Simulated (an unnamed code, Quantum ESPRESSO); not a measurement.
**N (P6_3/mmc): what a setting does to the phonons**

Wanted: convergence of the phonon frequencies of N (P6_3/mmc).

Calculated with Quantum ESPRESSO 7.5; DFT LDA, scalar-relativistic, plane waves, PseudoDojo stringent norm-conserving pseudopotentials.

### Step 1. Set-up

Symmetry: P6_3/mmc, No. 194, hexagonal system. The conventional cell has a = 4.167 Å, b = 4.167 Å, c = 7.006 Å, α = 90.00°, β = 90.00°, γ = 120.00°. Nearest to N lie 1 N at 1.11 Å.

Coordinates:

```cif
data_structure
_symmetry_space_group_name_H-M 'P6_3/mmc'
_symmetry_Int_Tables_number 194
_cell_length_a 4.1672
_cell_length_b 4.1672
_cell_length_c 7.0060
_cell_angle_alpha 90.000
_cell_angle_beta 90.000
_cell_angle_gamma 120.000
_cell_volume 105.37
loop_
_atom_site_label
_atom_site_type_symbol
_atom_site_symmetry_multiplicity
_atom_site_Wyckoff_symbol
_atom_site_fract_x
_atom_site_fract_y
_atom_site_fract_z
_atom_site_occupancy
N1 N 4 f 0.33333 0.66667 0.32893 1
```

### Step 2. A first look

A cheap run with smearing and empty bands tells whether the crystal has a gap, which decides between fixed occupations and smearing later on.

Contents of probe.in:

```
&control
   calculation = 'scf'
   prefix = 'x'
   outdir = './tmp'
   pseudo_dir = './pseudo'
   tprnfor = .true.
   tstress = .true.
   verbosity = 'high'
/
&system
   ibrav = 0
   nat = 4
   ntyp = 1
   ecutwfc = 84.0
   occupations = 'smearing'
   smearing = 'gaussian'
   degauss = 0.01
/
&electrons
   conv_thr = 1.0d-07
   mixing_beta = 0.7
   electron_maxstep = 100
/
ATOMIC_SPECIES
 N      14.0070  N.upf
CELL_PARAMETERS angstrom
     4.167232810    0.000000000    0.000000000
    -2.083616410    3.608929480    0.000000000
     0.000000000    0.000000000    7.006003510
ATOMIC_POSITIONS crystal
 N      0.333333330   0.666666670   0.328930040
 N      0.333333330   0.666666670   0.171069960
 N      0.666666670   0.333333330   0.828930040
 N      0.666666670   0.333333330   0.671069960
K_POINTS automatic
 6 6 4 0 0 0
```

The run is started by

```sh
$ OMP_NUM_THREADS=1 mpirun -n 4 pw.x -nk 4 -in probe.in > probe.out
```

The program printed:

```text
[banners, grids, parts of the stress and lines that vanish by symmetry left out]
Program PWSCF v.7.5
     Message from routine setup:
     using ibrav=0 with symmetry is DISCOURAGED, use correct ibrav instead
[...]
kinetic-energy cutoff     =      84.0000  Ry
     charge density cutoff     =     336.0000  Ry
     scf convergence threshold =      1.0E-07
[...]
Exchange-correlation= SLA  PW   NOGX NOGC
                           (   1   4   0   0   0   0   0)
[...]
24 Sym. Ops., with inversion, found (12 have fractional translation)
[...]
(     0          1          0      )
                  (     0          0          1      )
[...]
(  0.0000000  1.0000000  0.0000000 )
                  (  0.0000000  0.0000000  1.0000000 )
[...]
(     0         -1          0      )       (  0.0000000 )
[...]
(     0          0          1      )
[...]
( -0.8660254 -0.5000000  0.0000000 )
                  (  0.0000000  0.0000000  1.0000000 )
[...]
number of k points=    21  Gaussian smearing, width (Ry)=  0.0100
[...]
End of self-consistent calculation
[...]
the Fermi energy is    -3.9023 ev
!    total energy              =     -82.80728893 Ry
[...]
convergence has been achieved in   5 iterations
[...]
atom    1 type  1   force =    -0.00000000   -0.00000000   -0.04445569
     atom    2 type  1   force =    -0.00000000   -0.00000000    0.04445569
     atom    3 type  1   force =     0.00000000    0.00000000   -0.04445569
     atom    4 type  1   force =     0.00000000    0.00000000    0.04445569
[...]
Total force =     0.088911     Total SCF correction =     0.000180
[...]
total   stress  (Ry/bohr**3)                   (kbar)     P=      -17.20
[...]
XML data file, charge density, pseudopotentials, collected wavefunctions

   JOB DONE.
```

It took 3.5 s on 4 MPI ranks of AMD EPYC 9R45, shared host; 13 s of CPU time.

Numbers from this step:

```
volume per atom   : 26.34 Å³
pressure          : -1.72 GPa
gap on the k-mesh : 6.867 eV
```

A gap of 6.9 eV opens on this mesh, so the crystal is taken as an insulator; the start stands at -1.7 GPa.

### Step 3. Relaxation

The relaxation runs at a cutoff a fifth above that of the response, since stress converges more slowly with the basis than frequencies do. Forces and stress are brought to rest with tight thresholds.

Contents of relax.in:

```
&control
   calculation = 'vc-relax'
   prefix = 'x'
   outdir = './tmp'
   pseudo_dir = './pseudo'
   tprnfor = .true.
   tstress = .true.
   forc_conv_thr = 2.0d-05
   etot_conv_thr = 1.0d-07
   nstep = 40
/
&system
   ibrav = 0
   nat = 4
   ntyp = 1
   ecutwfc = 101
   occupations = 'fixed'
   nbnd = 12
/
&electrons
   conv_thr = 1.0d-11
   mixing_beta = 0.7
   electron_maxstep = 100
/
&ions
/
&cell
   press_conv_thr = 0.2
/
ATOMIC_SPECIES
 N      14.0070  N.upf
CELL_PARAMETERS angstrom
     4.167232810    0.000000000    0.000000000
    -2.083616410    3.608929480    0.000000000
     0.000000000    0.000000000    7.006003510
ATOMIC_POSITIONS crystal
 N      0.333333330   0.666666670   0.328930040
 N      0.333333330   0.666666670   0.171069960
 N      0.666666670   0.333333330   0.828930040
 N      0.666666670   0.333333330   0.671069960
K_POINTS automatic
 6 6 4 0 0 0
```

The run is started by

```sh
$ OMP_NUM_THREADS=1 mpirun -n 4 pw.x -nk 4 -in relax.in > relax.out
```

The program printed:

```text
[banners, grids, parts of the stress and lines that vanish by symmetry left out]
[banner, memory and clock lines left out]
Program PWSCF v.7.5

[...]
kinetic-energy cutoff     =     101.0000  Ry
     charge density cutoff     =     404.0000  Ry
     scf convergence threshold =      1.0E-11
[...]
energy convergence thresh.=      1.0E-07
     force convergence thresh. =      2.0E-05
     press convergence thresh. =      2.0E-01
     Exchange-correlation= SLA  PW   NOGX NOGC
                           (   1   4   0   0   0   0   0)
[...]
24 Sym. Ops., with inversion, found (12 have fractional translation)
[...]
number of k points=    21
[...]
End of self-consistent calculation
[...]
highest occupied, lowest unoccupied level (ev):    -6.1260    0.7417
!    total energy              =     -82.80734354 Ry
[...]
convergence has been achieved in   9 iterations
[...]
atom    1 type  1   force =     0.00000000    0.00000000   -0.04450655
     atom    2 type  1   force =     0.00000000   -0.00000000    0.04450655
     atom    3 type  1   force =     0.00000000    0.00000000   -0.04450655
     atom    4 type  1   force =    -0.00000000   -0.00000000    0.04450655
     Total force =     0.089013     Total SCF correction =     0.000001
[...]
total   stress  (Ry/bohr**3)                   (kbar)     P=      -17.14
[...]
number of bfgs steps    =   0
[...]
CELL_PARAMETERS (angstrom)
[...]
ATOMIC_POSITIONS (crystal)
N                0.3333333300        0.6666666700        0.3255683726
N                0.3333333300        0.6666666700        0.1744316274
N                0.6666666700        0.3333333300        0.8255683726
N                0.6666666700        0.3333333300        0.6744316274
[...]
New effective cutoffs (rho, wfc):  409.33  102.45
[...]
End of self-consistent calculation
[...]
highest occupied, lowest unoccupied level (ev):    -6.2151    1.3357
!    total energy              =     -82.78219169 Ry
[...]
convergence has been achieved in   9 iterations
[...]
atom    1 type  1   force =    -0.00000000    0.00000000    0.31073333
     atom    2 type  1   force =     0.00000000    0.00000000   -0.31073333
     atom    3 type  1   force =     0.00000000    0.00000000    0.31073333
     atom    4 type  1   force =     0.00000000   -0.00000000   -0.31073333
     Total force =     0.621467     Total SCF correction =     0.000000
[...]
total   stress  (Ry/bohr**3)                   (kbar)     P=       81.77
[...]
number of bfgs steps    =   1
[...]
CELL_PARAMETERS (angstrom)
[...]
ATOMIC_POSITIONS (crystal)
[...]
New effective cutoffs (rho, wfc):  404.38  101.17
[...]
End of self-consistent calculation
[...]
highest occupied, lowest unoccupied level (ev):    -6.1375    0.8215
!    total energy              =     -82.80806789 Ry
[...]
convergence has been achieved in   8 iterations
[...]
atom    1 type  1   force =     0.00000000    0.00000000   -0.00302638
     atom    2 type  1   force =     0.00000000    0.00000000    0.00302638
     atom    3 type  1   force =     0.00000000    0.00000000   -0.00302638
     atom    4 type  1   force =    -0.00000000    0.00000000    0.00302638
     Total force =     0.006053     Total SCF correction =     0.000002
[...]
total   stress  (Ry/bohr**3)                   (kbar)     P=       -5.14
[...]
number of bfgs steps    =  26
[...]
highest occupied, lowest unoccupied level (ev):    -4.0447    2.1646
!    total energy              =     -82.81262321 Ry
[...]
convergence has been achieved in   7 iterations
[...]
atom    1 type  1   force =     0.00000000    0.00000000   -0.01417325
[...]
Total force =     0.028347     Total SCF correction =     0.000001
[...]
total   stress  (Ry/bohr**3)                   (kbar)     P=       -4.77
[...]
number of bfgs steps    =  27
[...]
highest occupied, lowest unoccupied level (ev):    -4.1345    2.1250
!    total energy              =     -82.81266881 Ry
[...]
convergence has been achieved in   6 iterations
[...]
Total force =     0.024986     Total SCF correction =     0.000007
[...]
total   stress  (Ry/bohr**3)                   (kbar)     P=       -4.67
[...]
number of bfgs steps    =  28
[...]
highest occupied, lowest unoccupied level (ev):    -4.2434    2.0829
!    total energy              =     -82.81270169 Ry
[...]
convergence has been achieved in   7 iterations
[...]
Total force =     0.013559     Total SCF correction =     0.000002
[...]
total   stress  (Ry/bohr**3)                   (kbar)     P=       -2.96
[...]
number of bfgs steps    =  29
[...]
highest occupied, lowest unoccupied level (ev):    -4.2475    2.0806
!    total energy              =     -82.81271096 Ry
[...]
convergence has been achieved in   5 iterations
[...]
number of bfgs steps    =  30
[...]
WARNING: bfgs curvature condition failed, Theta= 0.988
[...]
number of bfgs steps    =  31
[...]
number of bfgs steps    =  32
[...]
New effective cutoffs (rho, wfc):  566.59  141.76
[...]
number of bfgs steps    =  33
[...]
CELL_PARAMETERS (angstrom)
[...]
ATOMIC_POSITIONS (crystal)
[...]
New effective cutoffs (rho, wfc):  566.77  141.80
[...]
End of self-consistent calculation
[...]
highest occupied, lowest unoccupied level (ev):    -4.2143    2.1016
!    total energy              =     -82.81273236 Ry
[...]
convergence has been achieved in   5 iterations
[...]
Total force =     0.000004     Total SCF correction =     0.000001
[...]
total   stress  (Ry/bohr**3)                   (kbar)     P=       -0.00
[...]
bfgs converged in  36 scf cycles and  34 bfgs steps
[...]
End of BFGS Geometry Optimization
     Final enthalpy           =     -82.8127323581 Ry
     File ./tmp/x.bfgs deleted, as requested
[...]
CELL_PARAMETERS (angstrom)
[...]
ATOMIC_POSITIONS (crystal)
[...]
N                0.6666666700        0.3333333300        0.8303375014
N                0.6666666700        0.3333333300        0.6696624986
[...]
Final scf calculation at the relaxed structure.
[...]
kinetic-energy cutoff     =     101.0000  Ry
     charge density cutoff     =     404.0000  Ry
     scf convergence threshold =      4.2E-13
[...]
press convergence thresh. =      2.0E-01
     Exchange-correlation= SLA  PW   NOGX NOGC
                           (   1   4   0   0   0   0   0)
[...]
24 Sym. Ops., with inversion, found (12 have fractional translation)
[...]
number of k points=    21
[...]
End of self-consistent calculation
[...]
highest occupied, lowest unoccupied level (ev):    -4.2143    2.1017
!    total energy              =     -82.81268548 Ry
[...]
convergence has been achieved in  10 iterations
[...]
atom    3 type  1   force =     0.00000000    0.00000000    0.00000263
     atom    4 type  1   force =     0.00000000    0.00000000   -0.00000263
     Total force =     0.000005     Total SCF correction =     0.000000
[...]
total   stress  (Ry/bohr**3)                   (kbar)     P=       -0.05
[...]
XML data file, charge density, pseudopotentials, collected wavefunctions
```

It took 2.1 min on 4 MPI ranks; 8.4 min of CPU time.

The steps of the relaxation (22 of 37):

```csv
step,energy less that of the first step (eV),largest force (eV/Å),volume (Å³)
1,0.0000,1.1443,105.37
3,-0.0099,0.0778,105.24
4,-0.0105,0.0315,105.01
6,-0.0128,0.1803,104.13
8,-0.0179,0.3586,102.13
10,-0.0282,0.6711,97.70
11,-0.0356,0.9546,93.77
13,-0.0463,1.2638,86.82
15,-0.0620,0.3307,82.08
16,-0.0634,0.0016,80.29
18,-0.0635,0.0489,79.92
20,-0.0637,0.0907,79.53
22,-0.0641,0.1529,78.80
23,-0.0645,0.1975,78.20
25,-0.0663,0.3209,76.09
27,-0.0701,0.3968,71.69
28,-0.0702,0.2208,69.55
30,-0.0725,0.3212,72.27
32,-0.0730,0.1458,73.10
34,-0.0733,0.0517,73.16
35,-0.0733,0.0022,73.13
37,-0.0727,0.0001,73.14
```

```
     cell as run  before  after   change
           a (Å)   4.167  3.515  -15.6 %
           b (Å)   4.167  3.515  -15.6 %
           c (Å)   7.006  6.833   -2.5 %
volume (Å³/atom)   26.34  18.28  -30.6 %
```

The relaxed structure:

```xyz
4
Lattice="3.5155 0.0000 0.0000 -1.7577 3.0445 0.0000 0.0000 0.0000 6.8334" Properties=species:S:1:pos:R:3 pbc="T T T"
N     0.0000    2.0297    2.2573
N     0.0000    2.0297    1.1594
N     1.7577    1.0148    5.6740
N     1.7577    1.0148    4.5761
```

The last row of the table of steps is pw.x's closing run on a basis chosen anew for the final cell, so its energy can jump.

Read from the output:

* volume per atom: 18.28 Å³
* pressure: -0.005333 GPa
* gap on the k-mesh: 6.316 eV

The volume changes by -30.6 % from the cell with which this run began.

### Step 4. Self-consistent run for the response

The response is built on this ground state, so it is converged far tighter than an energy would need. With a gap, occupations are fixed, which also allows the response to an electric field.

Contents of scf.in:

```
&control
   calculation = 'scf'
   prefix = 'x'
   outdir = './tmp'
   pseudo_dir = './pseudo'
   tprnfor = .true.
   tstress = .true.
/
&system
   ibrav = 0
   nat = 4
   ntyp = 1
   ecutwfc = 84.0
   occupations = 'fixed'
   nbnd = 12
/
&electrons
   conv_thr = 1.0d-12
   mixing_beta = 0.7
   electron_maxstep = 100
/
ATOMIC_SPECIES
 N      14.0070  N.upf
CELL_PARAMETERS angstrom
     3.515473565    0.000000000    0.000000000
    -1.757736785    3.044489412    0.000000000
     0.000000000    0.000000000    6.833398920
ATOMIC_POSITIONS crystal
 N      0.333333333   0.666666667   0.330337501
 N      0.333333333   0.666666667   0.169662499
 N      0.666666667   0.333333333   0.830337501
 N      0.666666667   0.333333333   0.669662499
K_POINTS automatic
 6 6 4 0 0 0
```

The run is started by

```sh
$ OMP_NUM_THREADS=1 mpirun -n 4 pw.x -nk 4 -in scf.in > scf.out
```

The program printed:

```text
[banners, grids, parts of the stress and lines that vanish by symmetry left out]
[banner, memory and clock lines left out]
Program PWSCF v.7.5

[...]
kinetic-energy cutoff     =      84.0000  Ry
     charge density cutoff     =     336.0000  Ry
     scf convergence threshold =      1.0E-12
[...]
Exchange-correlation= SLA  PW   NOGX NOGC
                           (   1   4   0   0   0   0   0)
[...]
24 Sym. Ops., with inversion, found (12 have fractional translation)
[...]
number of k points=    21
[...]
End of self-consistent calculation
[...]
highest occupied, lowest unoccupied level (ev):    -4.2143    2.1017
!    total energy              =     -82.81263043 Ry
[...]
convergence has been achieved in   9 iterations
[...]
atom    1 type  1   force =    -0.00000000    0.00000000    0.00002193
     atom    2 type  1   force =    -0.00000000    0.00000000   -0.00002193
     atom    3 type  1   force =     0.00000000   -0.00000000    0.00002193
     atom    4 type  1   force =     0.00000000   -0.00000000   -0.00002193
     Total force =     0.000044     Total SCF correction =     0.000000
[...]
total   stress  (Ry/bohr**3)                   (kbar)     P=       -0.02
[...]
XML data file, charge density, pseudopotentials, collected wavefunctions
```

Elapsed: 4 s, on 4 MPI ranks; 15 s of CPU time.

Numbers from this step:

```yaml
pressure: -0.002 GPa
```

The cell stands at -0.002 GPa, close enough for phonons.

[end of part 1 of 6]

[Host names and launcher messages were left out of these logs when they were recorded.]

[Logs are printed without paths, hosts, clocks, repeated set-up lines and the standing remarks that a program may print on its own settings, such as how far it seeks lower states.]

[Hosts, paths, dates, database ids (printed as entryN), source tags and the programs' standing remarks are cut or masked in the printed files.]
